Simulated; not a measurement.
**I-43d (COD entry) Si3N4, size series (28 atoms): repeated cells from small to large**

Wanted: cost and convergence against size for I-43d (COD entry) Si3N4, size series (28 atoms).

Program: an electronic-structure code. Level of theory: Kohn-Sham DFT, PBE, PAW (set soft_2), plane waves. Results are calculated unless marked as measured.

## 1. Starting point

The cell holds 28 atoms: 12 Si and 16 N. Cell: a = 6.475 Å, b = 6.475 Å, c = 6.475 Å, α = 90.0°, β = 90.0°, γ = 90.0°. It derives from Si3N4 (I-43d, COD entry), repeated 1×1×1. I-43d (COD entry) Si3N4 (cell 6.475, 6.475, 6.475, 90, 90, 90), 1 x 1 x 1 conventional cells; every coordinate displaced by a Gaussian of 0.03 Å.

As a file:

```cif
data_structure
_symmetry_space_group_name_H-M 'P 1'
_symmetry_Int_Tables_number 1
_cell_length_a 6.4747
_cell_length_b 6.4747
_cell_length_c 6.4747
_cell_angle_alpha 90.000
_cell_angle_beta 90.000
_cell_angle_gamma 90.000
_cell_volume 271.43
loop_
_atom_site_label
_atom_site_type_symbol
_atom_site_fract_x
_atom_site_fract_y
_atom_site_fract_z
_atom_site_occupancy
Si1 Si 0.37273 0.50933 0.75358 1
Si2 Si 0.12380 0.50032 0.24703 1
Si3 Si 0.62771 0.99491 0.75119 1
Si4 Si 0.87603 0.99542 0.25413 1
Si5 Si 0.76190 0.37470 0.50001 1
Si6 Si 0.24694 0.12756 0.50192 1
Si7 Si 0.74324 0.62300 0.00696 1
Si8 Si 0.24791 0.87406 0.00555 1
Si9 Si 0.49175 0.74254 0.37472 1
Si10 Si 0.50434 0.25444 0.12701 1
Si11 Si 0.99885 0.75498 0.61590 1
Si12 Si 0.99797 0.24890 0.87519 1
N13 N 0.28074 0.28253 0.28629 1
N14 N 0.21447 0.71947 0.78339 1
N15 N 0.71351 0.78201 0.22002 1
N16 N 0.77921 0.21709 0.72114 1
N17 N 0.53374 0.53078 0.53531 1
N18 N 0.96698 0.46925 0.02572 1
N19 N 0.02797 0.96656 0.47199 1
N20 N 0.47591 0.02707 0.96916 1
N21 N 0.77778 0.78554 0.78509 1
N22 N 0.72011 0.22485 0.28558 1
N23 N 0.22405 0.27879 0.71428 1
N24 N 0.28279 0.72707 0.21377 1
N25 N 0.03115 0.02901 0.03349 1
N26 N 0.46502 0.96814 0.52781 1
N27 N 0.52944 0.46933 0.96296 1
N28 N 0.97769 0.53711 0.46844 1
```

## 2. Plane waves, typed cell on a dense mesh

The typed cell on a k-mesh is the yardstick: it samples like Γ on the cell repeated as often as the mesh has points along each axis. Its own convergence isn't tested.

The input, input.yaml:

```yaml
crystal:
  lattice:
    - [6.4747, 0.0, 0.0]
    - [0.0, 6.4747, 0.0]
    - [0.0, 0.0, 6.4747]
  atoms:
    - { symbol: Si, position: [0.37273, 0.50933, 0.75358] }
    - { symbol: Si, position: [0.1238, 0.50032, 0.24703] }
    - { symbol: Si, position: [0.62771, 0.99491, 0.75119] }
    - { symbol: Si, position: [0.87603, 0.99542, 0.25413] }
    [... 18 atom lines left out ...]
    - { symbol: "N", position: [0.22405, 0.27879, 0.71428] }
    - { symbol: "N", position: [0.28279, 0.72707, 0.21377] }
    - { symbol: "N", position: [0.03115, 0.02901, 0.03349] }
    - { symbol: "N", position: [0.46502, 0.96814, 0.52781] }
    - { symbol: "N", position: [0.52944, 0.46933, 0.96296] }
    - { symbol: "N", position: [0.97769, 0.53711, 0.46844] }
kpoints:
  mp_grid: { grid: [4, 4, 4] }
hamiltonian:
  xc: pbe
scf:
  occupations: { method: fixed }
output:
  forces: true
  stress: true
  populations: true
  dos:
    method: { smearing: { sigma: 0.1 } }
    de: 0.1
    projected: { site_lists: { "N": ["N"], Si: [Si] } }
  eigenvalues: true
```

On the command line:

```
$ dft run input.yaml --threads 4 --pin off --max-ram 8192MiB --backend cpu --events-out ev --progress --plain --runs-dir out
```

Numbers of over 12 decimals in the logs are rounded to 6 here.

What it wrote:

```text
Engine: dft, aarch64-unknown-linux-gnu
Pseudopotentials: kind: paw
Pseudopotential: Si, paw, valence charge 4, recommended cutoff 420 eV (normal), Si.paw
Pseudopotential: N, paw, valence charge 5, recommended cutoff 420 eV (normal), N.paw
[... 5 lines on functional and potentials left out ...]
Crystal: 28 atoms, lattice volume = 271.431 Å³
Basis set: ecut = 420 eV, 5377 PW (Γ), exchange–correlation on 90×90×90 points (8 copies of the dense FFT grid, shifted against one another)
Bands: 92, of which v1, the nominal top of the filled ones, is band 64 counted from 1 (63 counted from 0)
Symmetry: 1 space group operations
Space group: P1 (ITA 1), of the structure as read, at distance tolerance 6.5e-5 Å
k-points: 36 of 64 (time reversal used)
[... 5 lines on functional and potentials left out ...]
Initial density: superposition of atomic densities (neutral atoms: chi_scale 0, normalization atom), corrected by the library's trained network
Initial wavefunctions: pseudopotential atomic-orbital guess
Functional: x = pbe(κ = 0.804, μ = 0.219515), c = pbe(β = 0.066725)
SCF iter   1: F=—  HF=-13799.950465 eV  |F-HF|=—  |Δ(HF+E_count)|=         —  Δρ=2.61e-3  dr2=9.35e-3  ethr=1.77e-3  ⟨swp⟩=5.0  Hψ=12971  notcnv=0  defer=898
preconditioner: auto → Resta (q_TF=auto, 2.407 Å⁻¹)  ε∞=4.3  [insulator: Δε(μ)=3.735 eV  Ē_g=14.089 eV  n_scr=80 (ndim 8)  ℏωp=25.5 eV  f_vac=0.000  ε∞_Penn≈4.3]
SCF iter   2: F=—  HF=-13799.950741 eV  |F-HF|=—  |Δ(HF+E_count)|=   2.76e-4  Δρ=1.34e-3  dr2=2.00e-3  ethr=7.31e-6  ⟨swp⟩=2.1  Hψ=5492  notcnv=0  defer=936
SCF iter   3: F=—  HF=-13799.951798 eV  |F-HF|=—  |Δ(HF+E_count)|=   1.06e-3  Δρ=2.95e-4  dr2=1.40e-4  ethr=1.56e-6  ⟨swp⟩=2.9  Hψ=4797  notcnv=0  defer=936
SCF iter   4: F=—  HF=-13799.951858 eV  |F-HF|=—  |Δ(HF+E_count)|=   5.98e-5  Δρ=6.72e-5  dr2=7.41e-6  ethr=1.09e-7  ⟨swp⟩=2.0  Hψ=4533  notcnv=0  defer=858
SCF iter   5: F=—  HF=-13799.951751 eV  |F-HF|=—  |Δ(HF+E_count)|=   1.07e-4  Δρ=2.30e-5  dr2=1.00e-6  ethr=5.79e-9  ⟨swp⟩=2.0  Hψ=4698  notcnv=0  defer=849
SCF iter   6: F=-13799.951751 eV  HF=-13799.951751 eV  |F-HF|=1.84e-8  |Δ(HF+E_count)|=   4.21e-7  Δρ=4.74e-6  dr2=5.40e-8  ethr=7.81e-11  ⟨swp⟩=15.0  Hψ=22252  notcnv=0
SCF 1 converged in 6 iterations: F = -13799.951751 eV  dr2 = 5.40e-8
  greatest PAW one-centre occupation: 0.793 electrons in one spin orbital (limit 2), on the N atom at site 23 (counted from 0), in its partial waves of l = 0
SCF converged after 6 iterations
Free energy (F): -13799.951751 eV
Harris-Foulkes:  -13799.951751 eV  (|F-HF|=1.84e-8)
Internal energy: -13799.951751 eV  (E = F + TS)
E sigma→0 (E₀):  -13799.951751 eV
Fermi energy:    9.466736 eV
--- Per-component energies (eV) ---
  E_band       = 277.786157
  E_kinetic    = 2698.823498
  E_local      = -3511.134442  (includes V_loc(G=0)·N_el)
  E_nonlocal   = 1017.529704
  E_hartree    = 1121.364881
  E_xc         = -1653.048226
  E_vxc        = -1823.384197  (∫ρ·V_xc dr)
  E_paw        = -8199.609017  (= ΣΔE_a)
  E_vpaw       = -346.782953  (= ΣTr[D̂ρ^β])
  E_aug_tail   = 0.001680  (compensation charges beyond the density's cutoff)
  E_ewald      = -5273.879828
  E_smearing   = -0.000000  (= −TS)
  E_closure    = -0.000000  (closes the sum)
  Σ components = -13799.951751   (vs F -13799.951751, Δ=0.00e0)
--- Forces (eV/Å), atoms counted from 1 ---
  atom   1  Si    -0.07510082    -1.42936603    -1.34090862
  atom   2  Si     0.55355834     0.16149762    -0.45399585
  atom   3  Si    -1.38556812     0.99747916    -0.74994348
  atom   4  Si    -0.85451744     0.77853851    -0.76471775
  atom   5  Si    -1.54336646     0.56875060     1.02206922
  atom   6  Si     1.04778650    -0.80206943    -0.24819068
  atom   7  Si     0.88709588     0.83755326    -1.39767625
  atom   8  Si     0.74152409     1.43597941    -2.11429065
  atom   9  Si     1.27233365     1.32655443     0.94756074
  atom  10  Si    -0.83169622    -1.18633006    -0.37950297
  atom  11  Si    -0.36797369    -0.90452049     3.02664070
  atom  12  Si     0.72185837    -0.33736299    -0.41439140
  atom  13  N      0.18849695     0.52286880    -1.15144206
  atom  14  N     -0.31268608     0.52243177    -0.10059097
[...]
atom  27  N      0.17566571    -0.29488618     1.41650191
  atom  28  N     -0.76698284    -0.90378468    -0.35091558
  max |Σ_I F_I| component: 2.89e-5 eV/Å
--- Stress (GPa, compression-positive) ---
        0.452980      -0.749374       1.257047
       -0.749373       3.404091      -0.696674
        1.257047      -0.696674       4.400132
  P = ⅓ Tr σ = 2.7524 GPa (27.524 kbar)
--- Band table (eV; the first three rows and the last of 36) ---
  k-point 0: bands = ["-8.8868", "-6.9999", "-6.8452", "-6.6985", [... 76 levels ...], "17.0348", "17.0959", "17.6300", "17.6639", "17.6928", "17.8406", "17.8958", "17.9759", "17.9917", "18.1193", "18.6661", "18.7905"]
[...]
--- Löwdin populations: 28 sites ---
  site symbol       q [e]
     0     Si      2.5803
     1     Si      2.6012
     2     Si      2.5901
[...]
27      N      5.9520
  spilling = 0.013756 (of n_electrons = 128.000000)
```

Run time: 29 s. Hardware: 4 threads of Arm Neoverse V2, shared host; peak memory 1.2 GiB.

Reading the cycles: dr2 is the Hartree energy of the density residual (eV), the measure of convergence; HF is the Harris–Foulkes estimate of the energy, which meets the free energy F at convergence.

The run gave:

| Item | Value |
| --- | --- |
| free energy | -13799.9518 eV |
| free energy per atom | -492.8554 eV/atom |
| SCF cycles | 6 |
| pressure | 2.752 GPa |
| r.m.s. force component | 0.9599 eV/Å |
| longest force | 3.18 eV/Å |
| Fermi energy | 9.467 eV |
| gap (highest filled to lowest empty level) | 3.746 eV |
| spilling of the projection | 0.01376 |

The r.m.s. force component of 0.96 eV/Å sets the scale for the differences below.

## 3. Plane waves, 28 atoms

The typed cell is solved at Γ alone, the coarsest sampling of the series.

input.yaml, the sections that differ from step 2:

```yaml
kpoints:
  mp_grid: { grid: [1, 1, 1] }
output:
  forces: true
  eigenvalues: true
# crystal, hamiltonian, scf: as in step 2
```

Wall time 0.7 s (4 threads); peak memory 0.35 GiB; 2.3 s of CPU time.

It converged in 7 SCF cycles; the log is left out.

The energy lies 99.6 meV/atom above the dense-mesh reference.

## 4. Support functions, 28 atoms

The typed cell is solved at Γ alone, now in support functions.

This step: Kohn-Sham DFT, PBE, PAW (set soft_2), localised support functions (medium).

Changes to input.yaml since step 3:

```diff
@@ -13,2 +13,4 @@
   occupations: { method: fixed }
+  eigensolver: { kind: { support_functions: { accuracy: medium } } }
+  max_iter: 150
 output:
```

What it wrote:

```text
Warning: scf.eigensolver.kind.support_functions: disabling space-group detection — the functions' gradient is summed over unrotated k-points, so no spatial operation reduces the k-mesh or symmetrises the density; time reversal is kept, so that k and −k are solved as one point where they differ and the mesh holds both, and exact exchange and, on two spinor components, a DFT+U term hold to it where the run has them: [...]
settings of this run that can trade accuracy for cost: scf.eigensolver.kind.support_functions [...]
[...]
Crystal: 28 atoms, lattice volume = 271.431 Å³
Basis set: ecut = 420 eV, 5377 PW (Γ), exchange–correlation on 90×90×90 points (8 copies of the dense FFT grid, shifted against one another)
Bands: 77, of which v1, the nominal top of the filled ones, is band 64 counted from 1 (63 counted from 0)
Symmetry: 1 space group operations
k-points: 1
[...]
SCF iter   1: F=—  HF=-13804.895034 eV  |F-HF|=—  |Δ(HF+E_count)|=         —  Δρ=1.53e-1  dr2=6.74e1  ethr=1.00e-1
[...]
SCF iter  10: F=—  HF=-13797.236274 eV  |F-HF|=—  |Δ(HF+E_count)|=   2.25e-7  Δρ=1.85e-5  dr2=7.89e-7  ethr=2.43e-9  κ⁻¹=1.4e-7(r=7)
SCF iter  11: F=-13797.236274 eV  HF=-13797.236274 eV  |F-HF|=3.19e-8  |Δ(HF+E_count)|=   2.22e-7  Δρ=4.47e-6  dr2=4.93e-8  ethr=6.16e-10
SCF 1 converged in 11 iterations: F = -13797.236274 eV  dr2 = 4.93e-8
[...]
SCF converged after 11 iterations
Stability not checked: this state was not tested for a lower state beside it, because the mixer in use, unlike msr1, does not test its closes by its own steps (another_mixer; see scf.mixing.algorithm and scf.lower_state_search)
Free energy (F): -13797.236274 eV
[...]
Internal energy: -13797.236274 eV  (E = F + TS)
E sigma→0 (E₀):  -13797.236274 eV
Fermi energy:    9.446220 eV
[...]
Σ components = -13797.236274   (vs F -13797.236274, Δ=0.00e0)
--- Forces (eV/Å), atoms counted from 1 ---
  atom   1  Si    -0.04850547    -1.47232614    -1.35643488
  atom   2  Si     0.55075927     0.16175695    -0.39606376
  atom   3  Si    -1.37768246     1.00057481    -0.67989429
  atom   4  Si    -0.86722439     0.80068845    -0.75889203
[...]
atom  28  N     -1.00818989    -0.63536583    -0.67301169
  max |Σ_I F_I| component: 6.62e-5 eV/Å
--- Band table (eV) ---
[...]
```

Wall time 19 s (4 threads); peak memory 1.1 GiB; 72 s of CPU time.

The program notes that the band table was not solved further than the SCF left it and it switched symmetry off.

The energy lies 97.0 meV/atom above the dense-mesh reference, and 2.6 meV/atom below plane waves of the same size, an offset between the two bases that leaves the sampling error alike.

## 5. Plane waves, 224 atoms

The cell is repeated and solved at Γ in plane waves, whose cost grows towards the cube of the size.

This step: Kohn-Sham DFT, PBE, PAW (set soft_2), plane waves.

input.yaml, the sections that differ from step 4:

```yaml
crystal:
  lattice:
    - [6.4747, 0.0, 0.0]
    - [0.0, 6.4747, 0.0]
    - [0.0, 0.0, 6.4747]
  atoms:
    [... the 28 atom lines of step 2 ...]
  supercell: [2, 2, 2]
scf:
  occupations: { method: fixed }
# kpoints, hamiltonian, output: as in step 4
```

Wall time 39 s (4 threads); peak memory 3.7 GiB; 2.5 min of CPU time.

The program repeats the typed cell 2×2×2 times, 224 atoms in all; totals in the log are those of the whole repeated cell, and force differences are taken after averaging over the copies of each atom.

It converged in 7 SCF cycles; the log is left out.

The energy lies 0.499 meV/atom above the dense-mesh reference.

[end of part 1 of 2]

[Logs are printed without paths, hosts, clocks, repeated set-up lines and the standing remarks that a program may print on its own settings, such as how far it seeks lower states.]

[Hosts, paths, dates, database ids (printed as entryN), source tags and the programs' standing remarks are cut or masked in the printed files.]
